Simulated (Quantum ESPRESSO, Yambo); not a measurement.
# A GW chain in Yambo: HfS2 (P-3m1), part 2 of 3

How does a plane-wave GW calculation on HfS2 (P-3m1) run from the first input to the gap?

Quantum ESPRESSO 7.5 and Yambo 5.3.0; PBE and many-body steps on it, plane waves. Known limits of the many-body steps: not at the basis limit; no spin-orbit coupling.

So far. Step 2 (Ground state): The gap is indirect, with the least direct gap 0.88 eV higher. Step 3 (Bands along the symmetry lines): The gap is 1.015 eV, −0.009 eV from the run before at this level.

## 4. Empty states on the mesh, 6×6×4 mesh, 291 bands

Level of this step: DFT, PBE, plane waves, norm-conserving pseudopotentials (Quantum ESPRESSO).

The sums over transitions need many empty states on a uniform mesh; this step solves for them.

The input, pw.in:

```
&control
  calculation = 'nscf'
  prefix = 'x'
  outdir = 'o'
  pseudo_dir = 'pseudo'
/
&system
  ibrav = 0
  nat = 3
  ntyp = 2
  ecutwfc = 50.0
  nbnd = 291
  force_symmorphic = .true.
/
&electrons
  conv_thr = 1e-9
  electron_maxstep = 80
  diago_full_acc = .true.
  diago_thr_init = 5e-6
/
ATOMIC_SPECIES
  Hf 178.49 Hf.upf
  S 32.06 S.upf
CELL_PARAMETERS angstrom
  3.6349998021 0.0000000459 0.0000000000
  -1.8174999408 3.1480021484 0.0000000000
  0.0000000000 0.0000000000 5.8500000000
ATOMIC_POSITIONS crystal
  Hf 0.0000000000 0.0000000000 0.0000000000
  S 0.6666666667 0.3333333333 0.7533873486
  S 0.3333333333 0.6666666667 0.2466126514
K_POINTS automatic
  6 6 4 0 0 0
```

On the command line:

```sh
$ OMP_NUM_THREADS=1 mpirun -n 4 pw.x -nk 4 -in pw.in > pw.out
```

The program printed:

```text
[banner, memory and clock lines left out]
Program PWSCF v.7.5 starts

     Atomic positions and unit cell read from directory:
     o/x.save/

     Message from routine setup:
     using ibrav=0 with symmetry is DISCOURAGED, use correct ibrav instead

     G-vector sticks info

     bravais-lattice index     =            0
     lattice parameter (alat)  =       6.8692  a.u.
     unit-cell volume          =     451.7435 (a.u.)^3
     number of atoms/cell      =            3
     number of atomic types    =            2
     number of electrons       =        24.00
     number of Kohn-Sham states=          291
     kinetic-energy cutoff     =      50.0000  Ry
     charge density cutoff     =     200.0000  Ry
     Exchange-correlation= PBE
                           (   1   4   3   4   0   0   0)

     celldm(1)=   6.869154  celldm(2)=   0.000000  celldm(3)=   0.000000
     celldm(4)=   0.000000  celldm(5)=   0.000000  celldm(6)=   0.000000

     crystal axes: (cart. coord. in units of alat)
               a(1) = (   1.000000   0.000000   0.000000 )
               a(2) = (  -0.500000   0.866025   0.000000 )
               a(3) = (   0.000000   0.000000   1.609354 )

     reciprocal axes: (cart. coord. in units 2 pi/alat)
               b(1) = (  1.000000  0.577350 -0.000000 )
               b(2) = ( -0.000000  1.154701  0.000000 )
               b(3) = (  0.000000 -0.000000  0.621367 )
     Pseudo is Norm-conserving + core correction, Zval = 12.0
     Generated using ONCVPSP code by D. R. Hamann
     Using radial grid of 1656 points,  8 beta functions with:
     Pseudo is Norm-conserving + core correction, Zval =  6.0
     Generated using ONCVPSP code by D. R. Hamann
     Using radial grid of 1146 points,  6 beta functions with:
     Hf               12.00   178.49000     Hf( 1.00)
     S                 6.00    32.06000     S ( 1.00)

     12 Sym. Ops., with inversion, found

   Cartesian axes

     site n.     atom                  positions (alat units)
         1        Hf     tau(   1) = (   0.0000000   0.0000000   0.0000000  )
         2        S      tau(   2) = (   0.5000000   0.2886751   1.2124666  )
         3        S      tau(   3) = (  -0.0000000   0.5773503   0.3968870  )

     number of k points=    24
                       cart. coord. in units 2pi/alat
        k(    1) = (   0.0000000   0.0000000   0.0000000), wk =   0.0138889
        k(    2) = (   0.0000000   0.0000000   0.1553419), wk =   0.0277778
        k(    3) = (   0.0000000   0.0000000  -0.3106837), wk =   0.0138889
[...]
[... 12 further rows ...]
        k(   23) = (  -0.0000000   0.3849002  -0.1553419), wk =   0.0833333
        k(   24) = (  -0.1666667   0.4811252  -0.1553419), wk =   0.1666667

     Dense  grid:    21577 G-vectors     FFT dimensions: (  32,  32,  50)

     The potential is recalculated from file :
     o/x.save/charge-density

     Starting wfcs are   18 randomized atomic wfcs +  273 random wfcs

     Band Structure Calculation

     End of band structure calculation

          k = 0.0000 0.0000 0.0000 (  2719 PWs)   bands (ev):

   -54.7894 -23.4307 -23.3208 -23.3208  -5.8023  -4.0662   2.5386   4.5153
     4.5153   7.2136   7.2136   7.3612   9.2833   9.2833   9.9117  12.6679
    12.6679  12.8131  13.0285  16.7681  16.7681  19.5755  20.4713  21.4883
[...]
[... 25 further rows ...]
[...]
145.2763 146.0940 146.2481

          k = 0.0000 0.0000 0.1553 (  2713 PWs)   bands (ev):

[...]
[... 25 further rows ...]
[...]
144.5943 145.2145 145.2145

          k = 0.0000 0.0000-0.3107 (  2688 PWs)   bands (ev):

[...]
54.3850  54.3850  55.1506  55.3319  55.6667  55.6667  56.7586  57.5501
     [... 25 further rows ...]
   140.8280 142.0896 142.6943 143.1139 143.1139 144.3970 144.3970 144.9966
   145.4920 145.6118 145.6118

          k =-0.0000 0.1925 0.0000 (  2707 PWs)   bands (ev):

     [... further k-points ...]

     highest occupied, lowest unoccupied level (ev):     7.3612    8.3855

     XML data file, pseudopotentials, collected wavefunctions
```

Wall time 88 s (4 MPI ranks of Intel Xeon Platinum 8259CL at 2.50GHz (Skylake/Cascade Lake), shared host); peak memory 0.53 GiB.

Numbers from this step:

* gap: 1.024 eV
* k of the valence top: 0, 0, 0
* k of the conduction bottom: 0, -0.5, -0.5
* least direct gap: 1.903 eV
* k points computed: 24
* lowest point of the top converged band, above the valence top: 137.4986 eV

On this mesh the gap is 1.024 eV.

## 5. Conversion and set-up

This step: Yambo 5.3.0; conversion and set-up on PBE, plane waves, norm-conserving pseudopotentials.

The states are converted to the many-body program's format and the q mesh is built.

On the command line:

```sh
$ (cd o/x.save; p2y > p2y.log; mv SAVE ../..); yambo > setup.log
```

The program printed:

```text
 Yambo, version 5.3.0

 [02] CORE Variables Setup
 =========================

  [02.01] Unit cells
  ==================

  Cell kind             :  HCP
  Atoms in the cell     :  Hf  S
  number of Hf atoms    :  1
  number of S  atoms    :  2

  List of atomic masses
  Mass of Hf    :  178.4900
  Mass of S     :  32.06000

  List of atomic coordinates    : [cc]
  Hf1       :  0.000000  0.000000  0.000000  order 1
  S1       :  3.434577  1.982954  8.328620  order 2
  S2       : -0.504212E-7   3.96591      2.72628     order 3

  Alat factors          :   6.86915   5.94886  11.05490 [a.u.]
  Direct lattice volume :  451.7435 [a.u.]
  Direct lattice vectors:  A[ 1 ]  A[ 2 ]  A[ 3 ]
   A[ 1 ]:   1.00000     0.145807E-7   0.00000     [iru]
    6.86915     0.867384E-7   0.00000     [cc]
   A[ 2 ]: -0.500000  1.000000  0.000000  [iru]
  -3.434577  5.948862  0.000000  [cc]
   A[ 3 ]:  0.000000  0.000000  1.000000  [iru]
    0.00000   0.00000  11.05490  [cc]

  Recip. lattice volume :  0.549095 [a.u.]
  Recip. lattice vectors:  B[ 1 ]  B[ 2 ]  B[ 3 ]
   B[ 1 ]:  1.000000  0.500000  0.000000  [iku]
   0.914696  0.528100 -0.000000  [cc]
   B[ 2 ]: -0.145807E-7   1.00000      0.00000     [iku]
  -0.133369E-7   1.05620      0.00000     [cc]
   B[ 3 ]:  0.000000  0.000000  1.000000  [iku]
   0.000000 -0.000000  0.568362  [cc]

  [02.02] Symmetries
  ==================

  Inversion symmetry    : yes
  Spatial inversion     : yes
  Inversion index       :   7
  K-space Time-reversal : no
  Magnetic symmetries   : no
  Group table correct   : yes
  Symmetries units      :  [cc]

   [S  1]:   1.0000      0.92146E-24   0.0000      0.50407E-17   1.0000       0.0000       0.0000       0.0000       1.0000
   [S  2]:   1.00000     0.252545E-7   0.00000     0.252541E-7  -1.00000      0.00000      0.00000      0.00000     -1.00000
   [S  3]: -0.500000  0.866025  0.000000 -0.866025 -0.500000  0.000000  0.000000  0.000000  1.000000
[...]
[S 11]:  0.500000  0.866025  0.000000  0.866025 -0.500000  0.000000  0.000000  0.000000  1.000000
   [S 12]:  0.500000 -0.866025  0.000000 -0.866025 -0.500000  0.000000  0.000000  0.000000  1.000000

  [02.03] Reciprocal space
  ========================

  nG shells         :  1078
  nG charge         :  21577
  nG WFs            :   3487
  nC WFs            :  2719
  G-vecs. in first 80 shells:  [ Number ]
     1    3    9   11   23   35   37   43   55
    67   73   85   97   99  111  123  135  147
   159  161  185  197  221  233  245  251  263
[...]
941   965   977   989  1001  1013  1037  1039
  ...
  Shell energy in first 80 shells:  [ mHa ]
[...]
9587.71      9719.09      9835.41      10145.5      10337.1      10378.1      10597.8      10731.3      10759.3
    10834.6      10894.9      11243.9      11289.1      11508.7      11713.4      11818.8      11874.9      12010.5
[...]
K [14]         [rlu]:  0.166667  0.166667  0.250000
         WF components:  2698
  [... 9 further k-points ...]
  K [24]         [rlu]: -0.166667  0.500000 -0.250000
         WF components:  2696

  [02.05] Energies & Occupations
  ==============================

  [X] === General ===
  [X] Electronic Temperature                        :  0.000000  0.000000 [eV K]
  [X] Bosonic    Temperature                        :  0.000000  0.000000 [eV K]
  [X] Finite Temperature mode                       : no
  [X] El. density                                   :  0.35852E+24 [cm-3]
  [X] Fermi Level                                   :  7.361181 [eV]

  [X] === Gaps and Widths ===
  [X] Conduction Band Min                           :  1.024320 [eV]
  [X] Valence Band Max                              :  0.000000 [eV]
  [X] Filled Bands                                  :  12
  [X] Empty Bands                                   :   13  291
  [X] Direct Gap                                    :  1.902512 [eV]
  [X] Direct Gap localized at k                     :   8
  [X] Indirect Gap                                  :  1.024320 [eV]
  [X] Indirect Gap between kpts                     :   1  12
  [X] Last valence band width                       :  1.966079 [eV]
  [X] 1st conduction band width                     :  1.693782 [eV]

  E @ K [ 1]:  [eV]
  -62.15053 -30.79183 -30.68193 -30.68193 -13.16345 -11.42738  -4.82261  -2.84589
[...]
occ @ K [ 1]
[...]
E @ K [ 2]:  [eV]
[...]
occ @ K [ 2]
[...]
E @ K [ 3]:  [eV]
[...]
occ @ K [ 3]
[...]
E @ K [ 8]:  [eV]
[...]
occ @ K [ 8]
[...]
E @ K [ 9]:  [eV]
[...]
occ @ K [ 9]
[...]
E @ K [10]:  [eV]
[...]
occ @ K [10]
[...]
E @ K [11]:  [eV]
[...]
occ @ K [11]
[...]
E @ K [12]:  [eV]
[...]
occ @ K [12]
[...]
E @ K [13]:  [eV]
[...]
occ @ K [13]
[...]
E @ K [14]:  [eV]
[...]
occ @ K [14]
[...]
[... 9 further k-points ...]
  E @ K [24]:  [eV]
[...]
occ @ K [24]
[...]
2.000000  2.000000  2.000000  2.000000  0.000000  0.000000  0.000000  0.000000
   0.000000  0.000000  0.000000  0.000000  0.000000  0.000000  0.000000  0.000000

 [03] Transferred momenta grid and indexing
 ==========================================

 IBZ Q-points                                      :  24
 BZ  Q-points                                      :  144

 K/Q-points units:
 rlu = crystal or reduced units; cc = cartesian coordinates; iku = interal k-units

 Q [ 1]         [rlu]:  0.000000  0.000000  0.000000
 Q [ 2]         [rlu]:  0.000000  0.000000  0.250000
 Q [ 3]         [rlu]:  0.000000  0.000000 -0.500000
[...]
Q [ 8]         [rlu]:  0.19402E-17  0.33333      0.25000
 Q [ 9]         [rlu]:  0.19402E-17  0.33333     -0.50000
 Q [10]         [rlu]: -0.29102E-17 -0.50000       0.0000
     [... 12 further rows ...]
 Q [23]         [rlu]:  0.19402E-17  0.33333     -0.25000
 Q [24]         [rlu]: -0.166667  0.500000 -0.250000

  [03.01] X indexes
  =================

   [03.01.01] Sigma indexes
   ========================

 [06] Game Over & Game summary
```

(Continued in part 3 of 3.)

[Paths, hosts, dates, memory and timing lines, banners, echoed tables and standing remarks are left out of the program output.]

[Logs are printed without paths, hosts, clocks, repeated set-up lines and the standing remarks that a program may print on its own settings, such as how far it seeks lower states.]

[Runs of the session that timed out or met a known fault of the program may be left out.]

[Hosts, paths, dates, database ids (printed as entryN), source tags and the programs' standing remarks are cut or masked in the printed files.]
